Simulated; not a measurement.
# The valence band of FeGe as photoemission sees it, part 3 of 5

What would valence photoemission of FeGe look like, and what sets its shape?

DFT, PBEsol, plane-wave PAW, default files, scalar-relativistic (the session's first sound run).

So far, pressure (GPa): step 2 (self-consistent run, DOS and bands) -9.95.

The database entry behind the starting cell differs from later determinations by our own check (about 0.2 % short), so it need not match the best structure at ambient conditions.

In doubt: warnings of the run leave room for a lower electronic state, so energies may not be the lowest and differences between runs may mislead.

## Step 4: Antiparallel moments

This step: DFT, PBEsol, plane-wave PAW, default files, scalar-relativistic.

The spectrum can hang on the magnetic order, so an antiparallel start is tried.

Contents of input.yaml:

```yaml
crystal:
  lattice:
    - [4.689, 0.0, 0.0]
    - [0.0, 4.689, 0.0]
    - [0.0, 0.0, 4.689]
  atoms:
    - { symbol: Ge, position: [0.158, 0.342, 0.658] }
    - { symbol: Ge, position: [0.342, 0.658, 0.158] }
    - { symbol: Ge, position: [0.658, 0.158, 0.342] }
    - { symbol: Ge, position: [0.842, 0.842, 0.842] }
    - { symbol: Fe, position: [0.865, 0.635, 0.365], spin: 3.0 }
    - { symbol: Fe, position: [0.635, 0.365, 0.865], spin: -3.0 }
    - { symbol: Fe, position: [0.365, 0.865, 0.635], spin: 3.0 }
    - { symbol: Fe, position: [0.135, 0.135, 0.135], spin: -3.0 }
magnetization:
  spin_polarized: true
kpoints:
  mp_grid: { grid: [8, 8, 8] }
  band_path:
    path:
      - [[0.0, 0.0, 0.0], [0.0, 0.5, 0.0], [0.5, 0.5, 0.0], [0.0, 0.0, 0.0], [0.5, 0.5, 0.5], [0.0, 0.5, 0.0]]
      - [[0.5, 0.5, 0.5], [0.5, 0.5, 0.0], [0.5, 0.0, 0.0]]
    npoints: 12
scf:
  occupations: { method: fermi_dirac, width: 0.05 }
  n_extra_bands: 20
hamiltonian:
  xc: pbesol
  pseudopotentials: { kind: paw }
output:
  forces: true
  stress: true
  dos:
    projected: true
    de: 0.05
    e_range: [-36, 12]
    nscf_kmesh: { grid: [12, 12, 12] }
  fatbands: true
```

Started as:

```console
> dft run input.yaml --threads 4 --pin off --max-ram 8192MiB --backend cpu --events-out ev --progress --plain --runs-dir out
```

Numbers of over 12 decimals in the logs are rounded to 6 here.

Output:

```text
[...]
Crystal: 8 atoms, lattice volume = 103.096 Å³
Basis set: ecut = 420 eV, 2007 PW (Γ), exchange–correlation on 64×64×64 points (8 copies of the dense FFT grid, shifted against one another)
Bands: 80, of which v1, the nominal top of the filled ones, is band 60 counted from 1 (59 counted from 0)
Symmetry: 2 space group operations
[...]
k-points: 170 of 512 (time reversal used)
[...]
Starting moments: Σ|m| = 12 μB on 4 of 8 sites
Starting magnetic order: altermagnet, d-wave, planar spin-momentum locking; spin-degenerate planes through Γ normal to [0 0 1], [0 1 0] of the run's lattice
[...]
SCF iter   1: F=—  HF=-34808.730432 eV  |F-HF|=—  |Δ(HF+E_count)|=         —  Δρ=9.75e-2 (↑9.74e-2 ↓9.75e-2)  dr2=3.79e0  dr2_m=7.55e0  M=-0.000 μB ∫|m|=6.944 μB  β_m=0.30  ethr=3.10e-3  ⟨swp⟩=4.5  Hψ=83402  notcnv=0  defer=1633
[...]
SCF iter  16: F=-34810.592546 eV  HF=-34810.592546 eV  |F-HF|=1.30e-8  |Δ(HF+E_count)|=   3.10e-9  Δρ=1.94e-6 (↑1.35e-6 ↓1.94e-6)  dr2=1.30e-8  dr2_m=1.71e-10  M=-0.000 μB ∫|m|=3.741 μB  ethr=2.37e-11  ⟨swp⟩=7.5  Hψ=112410  notcnv=0
SCF 1 converged in 16 iterations: F = -34810.592546 eV  dr2 = 1.30e-8
[...]
Starting moments: Σ|m| = 12 μB on 4 of 8 sites; this step starts from the density that it was given
[...]
SCF iter   4: F=-34810.592546 eV  HF=-34810.592546 eV  |F-HF|=4.10e-8  |Δ(HF+E_count)|=   2.29e-6  Δρ=2.87e-6 (↑1.67e-6 ↓2.87e-6)  dr2=4.44e-8  dr2_m=1.19e-9  M=-0.000 μB ∫|m|=3.741 μB  ethr=1.08e-11  ⟨swp⟩=1.0  Hψ=80702  notcnv=0
SCF 2 converged in 4 iterations: F = -34810.592546 eV  dr2 = 4.44e-8
WARN: the run takes no state from an SCF along what the orbitals of the run's state read of its open shells (or to have them read: on a GPU, or by another smearing), with the run's symmetry operations kept: the memory left no room for the minimisation of its SCF, so that no field was tried
WARN: an SCF from ferromagnetic starting moments (0.00, 0.00, 0.00, 0.00, -3.00, -3.00, -3.00, -3.00 Bohr magnetons, atom by atom) was not made, by what the run has read of turns of its moments that order reads lower: the deck asks for what bars it, or types moments that do (magnetization.spin_polarized, in the input reference, names some of the keys), or the run goes by scf.lower_state_search: light, the default, which as a rule tries one only behind a close that has lost an order of both signs, or on which an open d or half-filled 4f shell of a PAW file has lost a moment that was set nearer to Hund's than to what is left; [rest of the remark cut]
NSCF: frozen V_eff on 86 k-points
[...]
SCF converged after 16 iterations
Magnetization: -0.0003 μB (59.9999 up, 60.0001 down)
Absolute magnetization: 3.7454 μB (∫|ρ↑−ρ↓|, with the PAW one-centre terms)
[...]
Per-site moments (μB) at R_I (Å): [(0.00296148, 0.981595), (-0.00295403, 0.981595), (0.00296148, 0.981595), (-0.00295403, 0.981595), (0.844601, 0.981595), (-0.844758, 0.981595), (0.844601, 0.981595), (-0.844758, 0.981595)]
Free energy (F): -34810.592546 eV
[...]
Internal energy: -34810.527429 eV  (E = F + TS)
E sigma→0 (E₀):  -34810.559987 eV
Entropy (-TS):   -0.065117 eV (-8.140 meV/atom)
Fermi energy:    16.569932 eV
[...]
--- Forces (eV/Å), atoms counted from 1 ---
  atom   1  Ge     0.18795358    -0.21625111     0.15767516
  atom   2  Ge    -0.18795775     0.21627634     0.15773406
  atom   3  Ge     0.18795358     0.21625111    -0.15767516
  atom   4  Ge    -0.18795775    -0.21627634    -0.15773406
  atom   5  Fe     0.13679519    -0.03919509     0.24100025
  atom   6  Fe    -0.13679746     0.03918723     0.24099134
  atom   7  Fe     0.13679519     0.03919509    -0.24100025
  atom   8  Fe    -0.13679746    -0.03918723    -0.24099134
  max |Σ_I F_I| component: 1.29e-5 eV/Å
--- Stress (GPa, compression-positive) ---
      -11.923706       0.000000       0.000000
        0.000000     -10.431799       0.000141
        0.000000       0.000142     -10.478849
  P = ⅓ Tr σ = -10.9448 GPa (-109.448 kbar)
--- Band table (eV; the first three rows and the last of 340) ---
  k-point 0 ↑: bands = [... 56 lower, 16.1642, 16.2144, 16.3877, 16.6332, 16.7464, 16.9387, 17.2004, 18.4774, ... 16 higher]
  k-point 1 ↑: bands = [... 56 lower, 16.1240, 16.2241, 16.3848, 16.5851, 16.8164, 16.9012, 17.2705, 18.2319, ... 16 higher]
  k-point 2 ↑: bands = [... 56 lower, 16.0199, 16.2714, 16.3579, 16.5103, 16.7362, 16.8917, 17.6446, 18.0266, ... 16 higher]
  k-point 169 ↓: bands = [... 56 lower, 16.0290, 16.0290, 16.1835, 16.1835, 16.6594, 16.6594, 17.0796, 17.0796, ... 16 higher]
```

It took 7.4 min on 4 threads of Arm Neoverse V2, shared host; peak memory 3.5 GiB.

Numbers from this step:

```
free energy             : -34810.5925 eV
energy at zero smearing : -34810.5600 eV
smearing term TS        : 0.06512 eV
Fermi energy            : 16.57 eV
absolute magnetization  : 3.745 μB
site moments            : 0.002961, -0.002954, 0.002961, -0.002954, 0.8446, -0.8448, 0.8446, -0.8448 μB
symmetry operations     : 2
pressure                : -10.94 GPa
DOS at the Fermi level  : 4.684 states/eV/cell
```

The electronic bands at the labelled points (eV, zero at the Fermi level; # counts the bands kept):

| point | up #23 | up #24 | up #25 | up #26 | down #23 | down #24 | down #25 | down #26 |
| --- | --- | --- | --- | --- | --- | --- | --- | --- |
| Γ | -0.18 | 0.06 | 0.18 | 0.37 | -0.18 | 0.06 | 0.18 | 0.37 |
| halfway | -0.15 | -0.08 | 0.07 | 0.37 | -0.15 | -0.08 | 0.07 | 0.37 |
| X | -0.20 | -0.07 | 0.07 | 0.09 | -0.20 | -0.07 | 0.07 | 0.09 |
| halfway | -0.32 | -0.26 | 0.23 | 0.23 | -0.32 | -0.26 | 0.23 | 0.23 |
| M | -0.39 | -0.39 | 0.45 | 0.45 | -0.39 | -0.39 | 0.45 | 0.45 |
| halfway | -0.22 | -0.17 | 0.07 | 0.30 | -0.22 | -0.17 | 0.07 | 0.30 |
| Γ | -0.18 | 0.06 | 0.18 | 0.37 | -0.18 | 0.06 | 0.18 | 0.37 |
| halfway | -0.31 | -0.15 | 0.12 | 0.16 | -0.43 | -0.25 | 0.12 | 0.41 |
| R | -0.39 | -0.39 | 0.09 | 0.09 | -0.39 | -0.39 | 0.09 | 0.09 |
| halfway | -0.37 | -0.27 | 0.12 | 0.25 | -0.37 | -0.27 | 0.12 | 0.25 |
| X | -0.20 | -0.07 | 0.07 | 0.09 | -0.20 | -0.07 | 0.07 | 0.09 |
| jump to R | -0.39 | -0.39 | 0.09 | 0.09 | -0.39 | -0.39 | 0.09 | 0.09 |
| halfway | -0.40 | -0.40 | 0.23 | 0.23 | -0.40 | -0.40 | 0.23 | 0.23 |
| M | -0.39 | -0.39 | 0.45 | 0.45 | -0.39 | -0.39 | 0.45 | 0.45 |
| halfway | -0.24 | -0.24 | 0.16 | 0.16 | -0.24 | -0.24 | 0.16 | 0.16 |
| X1 | -0.08 | -0.08 | 0.07 | 0.07 | -0.08 | -0.08 | 0.07 | 0.07 |

Of the projections kept (Ge s, Ge p, Fe s, Fe d, not projected), the largest for each band there; the rest of the weight can lie on other orbitals:

| point | up #23 | up #24 | up #25 | up #26 | down #23 | down #24 | down #25 | down #26 |
| --- | --- | --- | --- | --- | --- | --- | --- | --- |
| Γ | Fe d 0.95 | Fe d 0.96 | Fe d 0.85 | Fe d 0.86 | Fe d 0.95 | Fe d 0.96 | Fe d 0.85 | Fe d 0.86 |
| X | Fe d 0.94 | Fe d 0.87 | Fe d 0.88 | Fe d 0.91 | Fe d 0.94 | Fe d 0.87 | Fe d 0.88 | Fe d 0.91 |
| M | Fe d 0.94 | Fe d 0.94 | Fe d 0.79 | Fe d 0.79 | Fe d 0.94 | Fe d 0.94 | Fe d 0.79 | Fe d 0.79 |
| Γ | Fe d 0.95 | Fe d 0.96 | Fe d 0.85 | Fe d 0.86 | Fe d 0.95 | Fe d 0.96 | Fe d 0.85 | Fe d 0.86 |
| R | Fe d 0.94 | Fe d 0.94 | Fe d 0.89 | Fe d 0.89 | Fe d 0.94 | Fe d 0.94 | Fe d 0.89 | Fe d 0.89 |
| X | Fe d 0.94 | Fe d 0.87 | Fe d 0.88 | Fe d 0.91 | Fe d 0.94 | Fe d 0.87 | Fe d 0.88 | Fe d 0.91 |

Simulated valence spectra by photon energy, shown to 13 eV, since a deeper line would dwarf them at some energies; the 100 % can be that line's tail at the edge; this run's widths, added to any smearing of the DOS itself: Gaussian 0.3 eV, Lorentzian 0.05 eV. The intensity by binding energy, zero at the Fermi level; values in % of the maximum within 13 eV:

```
binding energy (eV)  21.2 eV  150 eV  1486.7 eV  5950 eV
               -1.0    0.472   0.518      0.500    0.249
               -0.5     1.09    1.22       1.12    0.495
                0.0     28.3    32.6       28.5     11.1
                0.5     77.9    90.7       77.8     27.5
                1.0     71.5    82.6       71.2     24.9
                1.5     72.3    76.1       71.8     33.1
                2.0     99.1    99.3       99.0     52.9
                2.5     70.1    64.1       71.9     51.5
                3.0     44.4    34.7       44.8     37.1
                3.5     34.1    20.1       35.0     38.4
                4.0     29.0    14.1       31.2     40.9
                4.5     27.3    9.95       29.0     41.2
                5.0     23.7    8.98       26.8     40.7
                5.5     23.7    7.37       26.1     40.0
                6.0     11.3    2.86       12.9     21.4
                6.5     5.03    1.05       5.75     9.66
                7.0    0.441   0.274       1.13     2.72
                7.5     4.48    4.07       23.1     68.0
                8.0     4.65    3.28       21.1     61.5
                8.5     7.36    4.01       29.7     85.9
                9.0     9.12    3.95       34.4     99.2
                9.5     1.97   0.882       7.95     23.1
               10.0     3.07    1.40       15.7     47.6
               10.5     5.25    2.22       29.0     89.3
               11.0     3.44    1.48       21.1     64.9
               11.5        -   0.999       15.4     47.3
               12.0        -   0.728       11.8     36.5
               12.5        -   0.515       8.48     26.6
```

Maxima picked by a test of local sharpness, so broad peaks and shoulders can be missing; peaks within 0.45 eV of a curve's cut are left out. Valence peaks, by row, the first 40 of 42 rows:

```
photon energy (eV)  binding energy (eV)  height (% of the maximum within 13 eV)  main shell  its share (%)
              21.2                10.55                                     5.3       Ge 4p          84.02
              21.2                    9                                   9.194       Ge 4p          76.85
              21.2                  7.6                                   4.892       Fe 3d          52.74
              21.2                  5.4                                   25.74       Ge 4p          76.21
              21.2                    5                                   23.87       Ge 4p          71.51
              21.2                 4.35                                   32.79       Ge 4p          71.07
              21.2                 3.85                                   30.53       Ge 4p          60.05
              21.2                 3.35                                   41.04       Ge 4p          50.82
              21.2                 2.05                                     100       Fe 3d          79.54
              21.2                  0.8                                   80.58       Fe 3d          94.13
              21.2                  0.4                                   78.92       Fe 3d          93.39
               150                 24.5                                    1533       Ge 3d          99.97
               150                 7.55                                   4.337       Fe 3d          74.62
               150                 4.95                                   9.051       Fe 3d          89.83
               150                  3.8                                   15.82       Fe 3d          94.34
               150                    2                                     100       Fe 3d          98.94
               150                  0.8                                   94.09       Fe 3d          99.61
               150                  0.4                                   91.45       Fe 3d          99.58
              1487                 24.5                                    4009       Ge 3d          99.98
              1487                10.55                                   29.44       Ge 4s           79.3
              1487                    9                                   34.66       Ge 4s          72.47
              1487                 7.55                                    24.8       Ge 4s          79.88
              1487                  5.4                                   28.19       Ge 4p          57.47
              1487                    5                                   26.99       Ge 4p          52.23
              1487                 4.35                                   35.09       Ge 4p          54.84
              1487                 3.85                                   32.29       Ge 4p          46.89
              1487                 3.35                                   41.94       Fe 3d           46.7
              1487                 2.05                                     100       Fe 3d          77.86
              1487                  0.8                                   80.36       Fe 3d          92.39
              1487                  0.4                                   78.98       Fe 3d          91.35
              5950                 24.5                                    1162       Ge 3d          99.88
              5950                10.55                                    90.6       Ge 4s          89.06
              5950                    9                                     100       Ge 4s          86.81
              5950                 7.55                                      73       Ge 4s          93.78
              5950                  5.4                                   42.79       Ge 4p          50.48
              5950                    5                                   41.01       Ge 4p          45.84
              5950                 4.35                                   49.54       Ge 4p           51.8
              5950                 3.35                                   43.66       Ge 4p          52.61
              5950                  2.5                                   52.01       Ge 4p          39.87
              5950                  2.1                                   55.36       Ge 4p          40.07
```

Spectra as before, but with a recipe of its own (widths, and in some runs the light), which changes peak heights and what is resolved: Gaussian 0.3 eV, Lorentzian 0.05 eV plus 0 times the binding energy, unpolarised light, analyser at 90°, Fermi edge at 20 K; some photon energies differ too.

The two runs compared:

| quantity | this run | base run | difference |
| --- | --- | --- | --- |
| DOS at the Fermi level (states/eV/cell) | 4.6842 | 6.6947 | -2.01 |

(Continued in part 4 of 5.)

[Logs are printed without paths, hosts, clocks, repeated set-up lines and the standing remarks that a program may print on its own settings, such as how far it seeks lower states.]

[Hosts, paths, dates, database ids (printed as entryN), source tags and the programs' standing remarks are cut or masked in the printed files.]

[Maps of the electrostatic potential energy from the program leave out the sawtooth potential of an applied field or a dipole correction, so their vacuum need not be flat; work functions include it.]

[Peak lists hold at most the 14 tallest peaks of each spectrum; further lines can be left out.]
